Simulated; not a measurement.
# Optical response of a layer of In2Te3 (model structure)

A sheet has no bulk dielectric constant, so the results for In2Te3 (model structure) are given per area. The structure is a model built here, which may or may not match a known phase.

Main program and level: unnamed code; DFT, PBE, plane-wave PAW, default files, scalar-relativistic, independent-particle optical response without local fields.

## Step 1: Starting point

The cell holds 5 atoms: 3 Te and 2 In. Cell: a = 4.276 Å, b = 4.275 Å, c = 37.534 Å, α = 90.0°, β = 90.0°, γ = 60.0°. All Se replaced by Te in a single layer of In2Se3. Vacuum lies along c. The height across the vacuum is the one that the program set for its solve, not the one typed.

## Step 2: Relaxation

Spectra hang on bond lengths, so the cell is first brought to its minimum.

This step: DFT, PBE, plane-wave PAW, default files, scalar-relativistic, relaxation.

Contents of input.yaml:

```yaml
crystal:
  lattice:
    - [4.27569559, 0.0, 0.0]
    - [2.13584183, 3.70369604, 0.0]
    - [0.0, 0.0, 22.38511104]
  atoms:
    - { symbol: Te, position: [0.6664557, 0.66659413, 0.65338251] }
    - { symbol: Te, position: [0.99876171, 0.99970016, 0.34661749] }
    - { symbol: Te, position: [0.33260871, 0.33314714, 0.5] }
    - { symbol: In, position: [0.0, 0.0, 0.58986681] }
    - { symbol: In, position: [0.66521741, 0.66629429, 0.41013319] }
  periodic: [true, true, false]
kpoints:
  mp_grid: { grid: [7, 7, 1] }
scf:
  occupations: { method: fermi_dirac, width: 0.05 }
hamiltonian:
  xc: pbe
  pseudopotentials: { kind: paw }
output:
  forces: true
  stress: true
relax:
  f_tol: 0.02
  max_steps: 50
  cell: {}
```

The run is started by

```
$ dft run input.yaml --threads 4 --pin off --max-ram 8192MiB --backend cpu --events-out ev --progress --plain --runs-dir out
```

Numbers of over 12 decimals in the logs are rounded to 6 here.

What it wrote:

```text
Warning: crystal.periodic: the lattice vector that does not repeat stood 0.000° off the slab's normal, 22.385 Å along it as the deck builds it. The run solves the slab on a vector along the normal, 37.534 Å long, with every atom where it was (on the deck's vector they left 15.52 Å outside them, and the widest stretch free of ions among them is 2.01 Å). A fractional position that the run reports is one of the run's ce [...]
crystal.periodic: the lattice vector that does not repeat stood 0.000° off the slab's normal, 22.385 Å along it as the deck builds it. The run solves the slab on a vector along the normal, 37.534 Å long, with every atom where it was (on the deck's vector they left 15.52 Å outside them, and the widest stretch free of ions among them is 2.01 Å). A fractional position that the run reports is one of the run's cell, which [...]
Engine: dft, x86_64-unknown-linux-gnu
Pseudopotentials: kind: paw
Pseudopotential: Te, paw, valence charge 16, recommended cutoff 420 eV (normal), Te.paw
Pseudopotential: In, paw, valence charge 13, recommended cutoff 420 eV (normal), In.paw
Functional definition: PBE
  parameter kappa = 0.804
  parameter beta = 0.066725
  exchange = pbe_x(kappa = kappa, mu = beta*pi^2/3)
  correlation = pbe_c(beta = beta)
Crystal: 5 atoms, lattice volume = 594.383 Å³
Basis set: ecut = 420 eV, 11555 PW (Γ), exchange–correlation on 60×60×512 points (8 copies of the dense FFT grid, shifted against one another)
Bands: 45, of which v1, the nominal top of the filled ones, is band 37 counted from 1 (36 counted from 0)
Symmetry: 2 space group operations
Space group: P-1 (ITA 2), of the structure as read, at distance tolerance 8.4e-5 Å
k-points: 25 of 49
Non-local potential: Te, projectors of the file, l = 0: 2, l = 1: 2, l = 2: 2, l = 3: 2
Non-local potential: In, projectors of the file, l = 0: 2, l = 1: 2, l = 2: 2, l = 3: 2
PAW form: soft (Blöchl's): semilocal exchange-correlation on the pseudo side does not see the compensation charge
PAW one-centre angular grid: Te, 590 points (default); XC on 64 Gauss nodes
PAW one-centre angular grid: In, 590 points (default); XC on 64 Gauss nodes
Initial density: superposition of atomic densities (neutral atoms: chi_scale 0, normalization atom), corrected by the library's trained network
Initial wavefunctions: pseudopotential atomic-orbital guess
Functional: x = pbe(κ = 0.804, μ = 0.219515), c = pbe(β = 0.066725)
SCF iter   1: F=—  HF=-32136.675008 eV  |F-HF|=—  |Δ(HF+E_count)|=         —  Δρ=1.01e-3  dr2=1.06e-2  ethr=1.77e-3  ⟨swp⟩=15.0  Hψ=7117  notcnv=0  defer=11
preconditioner: auto → LDOS  [metal: Δε(μ)=0.052 eV  Ē_g=12.882 eV  σ=0.050 eV  W_gap=0.24  n_scr=88 (ndim 8)  ℏωp=10.1 eV  f_vac=0.715  D(μ)=3.06/eV (n_scr^D=10)  β→1.0]
SCF iter   2: F=—  HF=-32136.671072 eV  |F-HF|=—  |Δ(HF+E_count)|=   3.94e-3  Δρ=4.93e-4  dr2=2.63e-3  ethr=1.44e-5  ⟨swp⟩=3.6  Hψ=2995  notcnv=0  defer=48
SCF iter   3: F=—  HF=-32136.670414 eV  |F-HF|=—  |Δ(HF+E_count)|=   6.58e-4  Δρ=2.12e-4  dr2=4.26e-4  ethr=3.55e-6  ⟨swp⟩=2.9  Hψ=2232  notcnv=0  defer=48
SCF iter   4: F=—  HF=-32136.670333 eV  |F-HF|=—  |Δ(HF+E_count)|=   8.09e-5  Δρ=5.99e-5  dr2=6.41e-5  ethr=5.76e-7  ⟨swp⟩=3.6  Hψ=2523  notcnv=0  defer=48
SCF iter   5: F=—  HF=-32136.670222 eV  |F-HF|=—  |Δ(HF+E_count)|=   1.12e-4  Δρ=2.10e-5  dr2=6.70e-6  ethr=8.66e-8  ⟨swp⟩=2.1  Hψ=2029  notcnv=0  defer=48
SCF iter   6: F=—  HF=-32136.670221 eV  |F-HF|=—  |Δ(HF+E_count)|=   2.74e-7  Δρ=7.21e-6  dr2=1.01e-6  ethr=9.05e-9  ⟨swp⟩=3.0  Hψ=2167  notcnv=0  defer=48
SCF iter   7: F=—  HF=-32136.670221 eV  |F-HF|=—  |Δ(HF+E_count)|=   7.50e-8  Δρ=3.13e-6  dr2=2.72e-7  ethr=1.36e-9  ⟨swp⟩=3.0  Hψ=2001  notcnv=0  defer=48
SCF iter   8: F=-32136.670221 eV  HF=-32136.670221 eV  |F-HF|=4.99e-8  |Δ(HF+E_count)|=   7.52e-8  Δρ=1.13e-6  dr2=1.59e-8  ethr=1.35e-10  ⟨swp⟩=6.1  Hψ=4188  notcnv=0
SCF 1 converged in 8 iterations: F = -32136.670221 eV  dr2 = 1.59e-8
  greatest PAW one-centre occupation: 0.998 electrons in one spin orbital (limit 2), on the Te atom at site 2 (counted from 0), in its partial waves of l = 2
relax step   1: F+E_penalty+E_count = -32136.67022143 eV  Δ(F+E_penalty+E_count) = +0.000e0 eV  max|allowed force component| = 5.410e-1 eV/Å  Δτ_max = 0.0000 Å  P = +1.322 N/m  Ω = 594.383 Å³  fix = [c, alpha, beta]  reactions: c +0.000 N/m; alpha +0.000, beta +0.000 N/m/rad  (8 SCF iters, dr2 threshold 1.00e-7 eV, accepted)
Crystal: 5 atoms, lattice volume = 594.204 Å³
Initial density: handed on by an earlier stage of this run
Initial wavefunctions: those handed on with the density
iter 1 solved again at ethr=1.53e-4 eV; its pass at ethr=3.10e-3 eV (dr2=1.13e-1 eV) is discarded
SCF iter   1: F=—  HF=-32136.714517 eV  |F-HF|=—  |Δ(HF+E_count)|=         —  Δρ=2.61e-3  dr2=8.90e-2  ethr=1.53e-4  ⟨swp⟩=4.2  Hψ=6238  notcnv=0  defer=2
preconditioner: auto → LDOS  [metal: Δε(μ)=0.050 eV  Ē_g=12.644 eV  σ=0.050 eV  W_gap=0.24  n_scr=88 (ndim 8)  ℏωp=10.1 eV  f_vac=0.704  D(μ)=2.17/eV (n_scr^D=8)  β→1.0]
SCF iter   2: F=—  HF=-32136.706012 eV  |F-HF|=—  |Δ(HF+E_count)|=   8.50e-3  Δρ=7.85e-4  dr2=4.41e-3  ethr=1.20e-4  ⟨swp⟩=4.1  Hψ=1874  notcnv=0  defer=6
SCF iter   3: F=—  HF=-32136.704892 eV  |F-HF|=—  |Δ(HF+E_count)|=   1.12e-3  Δρ=2.28e-4  dr2=1.11e-3  ethr=5.95e-6  ⟨swp⟩=3.0  Hψ=2425  notcnv=0  defer=5
SCF iter   4: F=—  HF=-32136.704765 eV  |F-HF|=—  |Δ(HF+E_count)|=   1.27e-4  Δρ=1.10e-4  dr2=1.52e-4  ethr=1.50e-6  ⟨swp⟩=2.0  Hψ=1372  notcnv=0  defer=5
SCF iter   5: F=—  HF=-32136.704644 eV  |F-HF|=—  |Δ(HF+E_count)|=   1.22e-4  Δρ=2.11e-5  dr2=1.99e-5  ethr=2.06e-7  ⟨swp⟩=2.2  Hψ=1990  notcnv=0  defer=5
SCF iter   6: F=-32136.704642 eV  HF=-32136.704642 eV  |F-HF|=6.31e-8  |Δ(HF+E_count)|=   1.38e-6  Δρ=5.32e-6  dr2=1.84e-7  ethr=6.76e-10  ⟨swp⟩=6.1  Hψ=5719  notcnv=0
SCF 2 converged in 6 iterations: F = -32136.704642 eV  dr2 = 1.84e-7
relax step   2: F+E_penalty+E_count = -32136.70464242 eV  Δ(F+E_penalty+E_count) = -3.442e-2 eV  max|allowed force component| = 3.340e-1 eV/Å  Δτ_max = 0.1944 Å  P = -1.053 N/m  Ω = 594.204 Å³  energy of the carried Pulay correction = +9.878e-6 eV  fix = [c, alpha, beta]  reactions: c -0.000 N/m; alpha -0.000, beta +0.000 N/m/rad  (6 SCF iters, dr2 threshold 5.00e-7 eV, accepted)
Crystal: 5 atoms, lattice volume = 593.176 Å³
Basis set: ecut = 420 eV, 11547 PW (Γ), exchange–correlation on 60×60×512 points (8 copies of the dense FFT grid, shifted against one another)
iter 1 solved again at ethr=1.08e-5 eV; its pass at ethr=3.10e-3 eV (dr2=8.01e-3 eV) is discarded
SCF iter   1: F=—  HF=-32136.731396 eV  |F-HF|=—  |Δ(HF+E_count)|=         —  Δρ=9.78e-4  dr2=9.33e-3  ethr=1.08e-5  ⟨swp⟩=3.6  Hψ=5961  notcnv=0
preconditioner: auto → LDOS  [metal: Δε(μ)=0.059 eV  Ē_g=12.743 eV  σ=0.050 eV  W_gap=0.28  n_scr=88 (ndim 8)  ℏωp=10.1 eV  f_vac=0.709  D(μ)=2.40/eV (n_scr^D=10)  β→1.0]
SCF iter   2: F=—  HF=-32136.730280 eV  |F-HF|=—  |Δ(HF+E_count)|=   1.12e-3  Δρ=2.37e-4  dr2=4.65e-4  ethr=1.08e-5  ⟨swp⟩=2.2  Hψ=1580  notcnv=0
SCF iter   3: F=—  HF=-32136.730183 eV  |F-HF|=—  |Δ(HF+E_count)|=   9.77e-5  Δρ=7.10e-5  dr2=1.66e-4  ethr=6.29e-7  ⟨swp⟩=4.0  Hψ=2603  notcnv=0
SCF iter   4: F=—  HF=-32136.730170 eV  |F-HF|=—  |Δ(HF+E_count)|=   1.29e-5  Δρ=4.41e-5  dr2=1.81e-5  ethr=2.24e-7  ⟨swp⟩=3.1  Hψ=2108  notcnv=0
SCF iter   5: F=—  HF=-32136.730165 eV  |F-HF|=—  |Δ(HF+E_count)|=   4.65e-6  Δρ=1.00e-5  dr2=2.91e-6  ethr=2.44e-8  ⟨swp⟩=2.3  Hψ=1962  notcnv=0
SCF iter   6: F=-32136.730165 eV  HF=-32136.730165 eV  |F-HF|=2.34e-8  |Δ(HF+E_count)|=   2.34e-7  Δρ=2.45e-6  dr2=7.42e-8  ethr=6.76e-10  ⟨swp⟩=6.4  Hψ=4550  notcnv=0
SCF 3 converged in 6 iterations: F = -32136.730165 eV  dr2 = 7.42e-8
relax step   3: F+E_penalty+E_count = -32136.73016483 eV  Δ(F+E_penalty+E_count) = -2.552e-2 eV  max|allowed force component| = 1.379e-2 eV/Å  Δτ_max = 0.0741 Å  P = -0.210 N/m  Ω = 593.176 Å³  energy of the carried Pulay correction = +6.669e-5 eV  fix = [c, alpha, beta]  reactions: c +0.000 N/m; alpha +0.000, beta -0.000 N/m/rad  (6 SCF iters, dr2 threshold 5.00e-7 eV, accepted)
[...]
relax step   4: F+E_penalty+E_count = -32136.73066119 eV  Δ(F+E_penalty+E_count) = -4.964e-4 eV  max|allowed force component| = 1.410e-2 eV/Å  Δτ_max = 0.0049 Å  P = -0.028 N/m  Ω = 590.952 Å³  energy of the carried Pulay correction = +1.902e-4 eV  fix = [c, alpha, beta]  reactions: c -0.000 N/m; alpha +0.000, beta +0.000 N/m/rad  (5 SCF iters, dr2 threshold 4.10e-8 eV, accepted)
Initial wavefunctions: pseudopotential atomic-orbital guess (no wavefunctions were taken with the density)
iter 1 solved again at ethr=2.10e-6 eV; its pass at ethr=3.10e-3 eV (dr2=1.56e-3 eV) is discarded
SCF iter   1: F=—  HF=-32136.730552 eV  |F-HF|=—  |Δ(HF+E_count)|=         —  Δρ=5.35e-6  dr2=7.21e-8  ethr=2.10e-6  ⟨swp⟩=4.2  Hψ=10418  notcnv=0
eigensolver tolerance schedule: the retry pair's looser diagonalisation over-reported the residual by 21564.59 of it (diagonalisation noise at an unbounded share of the residual, at the tolerance the schedule requests for it); recorded, not acted on — ethr = c·dr2/N_el stays at c = 1.0e-1
preconditioner: auto → LDOS  [metal: Δε(μ)=0.062 eV  Ē_g=12.750 eV  σ=0.050 eV  W_gap=0.30  n_scr=88 (ndim 8)  ℏωp=10.1 eV  f_vac=0.709  D(μ)=2.35/eV (n_scr^D=10)  β→1.0]
SCF iter   2: F=—  HF=-32136.730471 eV  |F-HF|=—  |Δ(HF+E_count)|=   8.10e-5  Δρ=5.08e-6  dr2=1.31e-7  ethr=9.75e-11  ⟨swp⟩=5.9  Hψ=4374  notcnv=0
SCF iter   3: F=—  HF=-32136.730471 eV  |F-HF|=—  |Δ(HF+E_count)|=   6.13e-8  Δρ=1.16e-6  dr2=4.83e-9  ethr=9.75e-11  ⟨swp⟩=2.0  Hψ=2053  notcnv=0
SCF iter   4: F=—  HF=-32136.730471 eV  |F-HF|=—  |Δ(HF+E_count)|=  1.86e-10  Δρ=4.36e-7  dr2=2.83e-9  ethr=6.53e-12  ⟨swp⟩=3.0  Hψ=2342  notcnv=0
SCF iter   5: F=—  HF=-32136.730471 eV  |F-HF|=—  |Δ(HF+E_count)|=   2.33e-9  Δρ=9.22e-8  dr2=1.17e-10  ethr=3.83e-12  ⟨swp⟩=2.3  Hψ=1979  notcnv=0
SCF iter   6: F=-32136.730471 eV  HF=-32136.730471 eV  |F-HF|=1.96e-10  |Δ(HF+E_count)|=  3.38e-10  Δρ=2.06e-8  dr2=4.12e-12  ethr=1.00e-12  ⟨swp⟩=7.8  Hψ=7074  notcnv=0
SCF 5 converged in 6 iterations: F = -32136.730471 eV  dr2 = 4.12e-12
relax step   5: F+E_penalty+E_count = -32136.73047077 eV  Δ(F+E_penalty+E_count) = +1.904e-4 eV  max|allowed force component| = 1.412e-2 eV/Å  Δτ_max = 0.0000 Å  P = -0.028 N/m  Ω = 590.952 Å³  fix = [c, alpha, beta]  reactions: c +0.000 N/m; alpha +0.000, beta +0.000 N/m/rad  stress off target by 3.23e-2 N/m on what of the cell is left free  SCF on the basis re-selected at this cell (its energy is not comparable with the rows above)  (6 SCF iters)
basis re-selected at this cell: Δ(F+E_penalty+E_count) = +1.904e-4 eV, ΔP = -0.000 N/m vs the last step (what re-selecting the basis moved, of the pressure what is left beyond the Pulay correction that the steps carried, after the strain that the cell walked since its last selection, with what the two solves' SCF thresholds leave and, on support functions, any second-order correction that the steps lacked; it is no m [...]
SCF converged after 6 iterations
Free energy (F): -32136.730471 eV
Harris-Foulkes:  -32136.730471 eV  (|F-HF|=1.96e-10)
Internal energy: -32136.711226 eV  (E = F + TS)
E sigma→0 (E₀):  -32136.720848 eV
Entropy (-TS):   -0.019245 eV (-3.849 meV/atom)
Fermi energy:    -5.405235 eV
--- Per-component energies (eV) ---
  E_band       = -1867.876962
  E_kinetic    = 1024.735934
  E_local      = -204822.084993  (includes V_loc(G=0)·N_el)
  E_nonlocal   = -195.249489
  E_hartree    = 102191.114463
  E_xc         = -801.090534
  E_vxc        = -507.872263  (∫ρ·V_xc dr)
  E_paw        = -22298.755206  (= ΣΔE_a)
  E_vpaw       = -1749.634916  (= ΣTr[D̂ρ^β])
  E_aug_tail   = -0.000500  (compensation charges beyond the density's cutoff)
  E_ewald      = 92764.619100
  E_smearing   = -0.019245  (= −TS)
  E_closure    = -0.000000  (closes the sum)
  Σ components = -32136.730471   (vs F -32136.730471, Δ=0.00e0)
--- Forces (eV/Å), atoms counted from 1 ---
  atom   1  Te    -0.00007759    -0.00000935    -0.00108383
  atom   2  Te     0.00007759     0.00000935     0.00108383
  atom   3  Te     0.00000000     0.00000000     0.00000000
  atom   4  In    -0.00034533    -0.00009005     0.01412479
  atom   5  In     0.00034533     0.00009005    -0.01412479
  max |Σ_I F_I| component: 0.00e0 eV/Å
--- 2D stress c σ (N/m, compression-positive) ---
       -0.026946       0.003890      -0.000000
        0.003890      -0.029437      -0.000000
       -0.000000      -0.000000      -0.000000
  P = ½ c Tr σ = -0.0282 N/m
--- Relaxed structure (4 steps of the walk, 4 accepted, 1 SCFs on fresh bases) ---
  F+E_penalty+E_count = -32136.73047077 eV   max|allowed force component| = 1.412e-2 eV/Å   (the final SCF, on the basis selected at the relaxed cell)
  cell:  # Å, volume = 590.9524 Å³
    - [4.263618, 0.000516966, 0]
    - [2.130257, 3.693009, 0]
    - [0, 0, 37.533938]
  atoms:
    - { symbol: Te, position: [0.666023, 0.666502, 0.392844] }
    - { symbol: Te, position: [0.999194, 0.999792, 0.203553] }
    - { symbol: Te, position: [0.332609, 0.333147, 0.298198] }
    - { symbol: In, position: [-0.000588541, -0.000139245, 0.351753] }
    - { symbol: In, position: [0.665806, 0.666434, 0.244643] }
```

The job ended after 13 s (4 threads of AMD EPYC 9R45, shared host; peak memory 1.4 GiB).

With the open boundary the program solves in a cell lengthened to 37.5 Å along the normal; volumes below are of that cell.

Relaxation path:

```csv
step,energy less that of the first step (eV),largest force component (eV/Å),volume (Å³)
1,0.0000,0.5410,594.38
2,-0.0344,0.3340,594.20
3,-0.0599,0.0138,593.18
4,-0.0604,0.0141,590.95
5*,-0.0602,0.0141,590.95
```

Relaxation steps marked * repeat the geometry before them on a plane-wave basis chosen anew for their cell, so energy and pressure can jump there.

The run keeps the 2 symmetry operations that it works with, so distortions that break them were not tested.

```
cell as run  before  after  change
      a (Å)   4.276  4.264  -0.3 %
      b (Å)   4.275  4.263  -0.3 %
      γ (°)   60.03  60.02  -0.0 %
```

The atoms that moved most (Å, along periodic axes as changes of fractional coordinates times the final cell, across vacuum about the mean position):

```csv
atom,dx,dy,dz,length
Te2,0.002,0.000,-0.119,0.119
Te1,-0.002,0.000,0.119,0.119
```

The relaxation ends with a largest force component of 0.014 eV/Å.

## Step 3: Ground state and bands

First the ground state: is it a metal or has it a gap?

This step: DFT, PBE, plane-wave PAW, default files, scalar-relativistic, ground state.

The cell differs from the one that the last finished run ended in (c 37.534 → 22.100 Å).

Contents of input.yaml:

```yaml
crystal:
  lattice:
    - [4.2636182864, 0.0005169656, 0.0]
    - [2.1302566506, 3.6930094553, 0.0]
    - [0.0, 0.0, 22.1]
  atoms:
    - { symbol: Te, position: [0.6660229495, 0.6665018708, 0.6607427889] }
    - { symbol: Te, position: [0.9991944625, 0.9997924172, 0.3392572111] }
    - { symbol: Te, position: [0.332608706, 0.333147144, 0.5] }
    - { symbol: In, position: [-0.0005885407, -0.0001392448, 0.5909560733] }
    - { symbol: In, position: [0.6658059527, 0.6664335328, 0.4090439267] }
kpoints:
  mp_grid: { grid: [7, 7, 1] }
  band_path:
    path:
      - [0.0, 0.0, 0.0]
      - [0.0, -0.5, 0.0]
      - [-0.33340392, -0.66663509, 0.0]
      - [-0.5, -0.5, 0.0]
      - [-0.66659608, -0.33336491, 0.0]
      - [-0.5, 0.0, 0.0]
      - [0.0, 0.0, 0.0]
    npoints: 10
scf:
  occupations: { method: fermi_dirac, width: 0.05 }
  n_extra_bands: 9
hamiltonian:
  xc: pbe
  pseudopotentials: { kind: paw }
output:
  forces: true
  stress: true
  populations: true
  write_bands: true
```

What it wrote:

```text
[...]
Crystal: 5 atoms, lattice volume = 347.953 Å³
Basis set: ecut = 420 eV, 6759 PW (Γ), exchange–correlation on 60×60×300 points (8 copies of the dense FFT grid, shifted against one another)
Bands: 46, of which v1, the nominal top of the filled ones, is band 37 counted from 1 (36 counted from 0)
Symmetry: 2 space group operations
[...]
k-points: 25 of 49
[...]
SCF iter   1: F=—  HF=-32136.734204 eV  |F-HF|=—  |Δ(HF+E_count)|=         —  Δρ=1.33e-3  dr2=1.60e-2  ethr=1.77e-3  ⟨swp⟩=7.8  Hψ=5074  notcnv=0  defer=6
[...]
SCF iter   7: F=-32136.730472 eV  HF=-32136.730472 eV  |F-HF|=2.37e-8  |Δ(HF+E_count)|=   4.83e-8  Δρ=1.76e-6  dr2=7.69e-9  ethr=1.35e-10  ⟨swp⟩=13.1  Hψ=5331  notcnv=0
SCF 1 converged in 7 iterations: F = -32136.730472 eV  dr2 = 7.69e-9
[...]
NSCF: frozen V_eff on 61 k-points
SCF converged after 7 iterations
Free energy (F): -32136.730472 eV
[...]
Internal energy: -32136.711227 eV  (E = F + TS)
E sigma→0 (E₀):  -32136.720850 eV
Entropy (-TS):   -0.019245 eV (-3.849 meV/atom)
Fermi energy:    0.740867 eV
[...]
--- Forces (eV/Å), atoms counted from 1 ---
  atom   1  Te    -0.00007730    -0.00000920    -0.00108272
  atom   2  Te     0.00007730     0.00000920     0.00108272
  atom   3  Te     0.00000000     0.00000000     0.00000000
  atom   4  In    -0.00034590    -0.00008992     0.01412343
  atom   5  In     0.00034590     0.00008992    -0.01412343
  max |Σ_I F_I| component: 0.00e0 eV/Å
--- Stress (GPa, compression-positive) ---
       -0.012181       0.001758      -0.000893
        0.001758      -0.013309      -0.000197
       -0.000893      -0.000197       0.022479
  P = ⅓ Tr σ = -0.0010 GPa (-0.010 kbar)
--- Band table (eV; the first three rows and the last of 25) ---
  k-point 0: bands = [... 33 lower, 0.6208, 0.6226, 0.7125, 0.7143, 1.8570, 2.9294, 3.5939, 4.6030, ... 5 higher]
  k-point 1: bands = [... 33 lower, -0.1138, 0.0690, 0.3823, 0.7776, 2.5814, 2.7534, 4.2664, 4.9633, ... 5 higher]
  k-point 2: bands = [... 33 lower, -0.7356, -0.0887, 0.2041, 0.6426, 1.3673, 2.8189, 4.1622, 5.2900, ... 5 higher]
  k-point 24: bands = [... 33 lower, -1.1821, -0.7079, -0.3015, 0.2684, 1.2811, 2.5750, 4.6519, 4.7949, ... 5 higher]
--- Löwdin populations: 5 sites ---
  site symbol       q [e]
     0     Te     15.9788
     1     Te     15.9788
     2     Te     15.9639
     3     In     12.9731
     4     In     12.9731
  spilling = 0.001790 (of n_electrons = 74.000000)
```

Wall time 3.4 s (4 threads); peak memory 1.1 GiB.

Reading the cycles: dr2 is the Hartree energy of the density residual (eV), the measure of convergence; HF is the Harris–Foulkes estimate of the energy, which meets the free energy F at convergence.

This step gave:

```
free energy         : -32136.7305 eV
Fermi energy        : 0.7409 eV
electrons           : 74
symmetry operations : 2
gap on the path     : 0 eV
```

There are states at the Fermi level within the smearing, so the occupations stay smeared and the carriers get a Drude term. The cell is left with forces up to 0.01 eV/Å after its relaxation.

Electronic bands along the path, in eV, zero at the Fermi level; # counts the bands kept:

```
  point     #9    #10    #11    #12    #13   #14   #15   #16
      Γ  -0.12  -0.12  -0.03  -0.03   1.12  2.19  2.85  3.86
halfway  -1.34  -0.72  -0.57  -0.05   0.94  2.17  3.46  4.54
      Y  -1.90  -1.18  -0.46  -0.27  -0.26  1.55  3.26  4.28
halfway  -1.95  -1.45  -1.18  -0.49   0.69  1.81  3.96  4.14
      H  -2.50  -1.27  -1.27  -0.81   1.35  1.35  3.84  5.08
halfway  -1.95  -1.45  -1.18  -0.49   0.69  1.81  3.96  4.13
      C  -1.90  -1.19  -0.46  -0.27  -0.26  1.55  3.25  4.28
halfway  -1.95  -1.45  -1.18  -0.49   0.69  1.81  3.96  4.13
     H1  -2.50  -1.27  -1.27  -0.81   1.35  1.35  3.84  5.08
halfway  -1.95  -1.45  -1.18  -0.49   0.69  1.81  3.96  4.14
      X  -1.89  -1.18  -0.46  -0.27  -0.25  1.55  3.26  4.28
halfway  -1.34  -0.72  -0.57  -0.05   0.94  2.17  3.46  4.54
      Γ  -0.12  -0.12  -0.03  -0.03   1.12  2.19  2.85  3.86
```

(Continued in part 2 of 2.)

[Logs are printed without paths, hosts, clocks, repeated set-up lines and the standing remarks that a program may print on its own settings, such as how far it seeks lower states.]

[Hosts, paths, dates, database ids (printed as entryN), source tags and the programs' standing remarks are cut or masked in the printed files.]
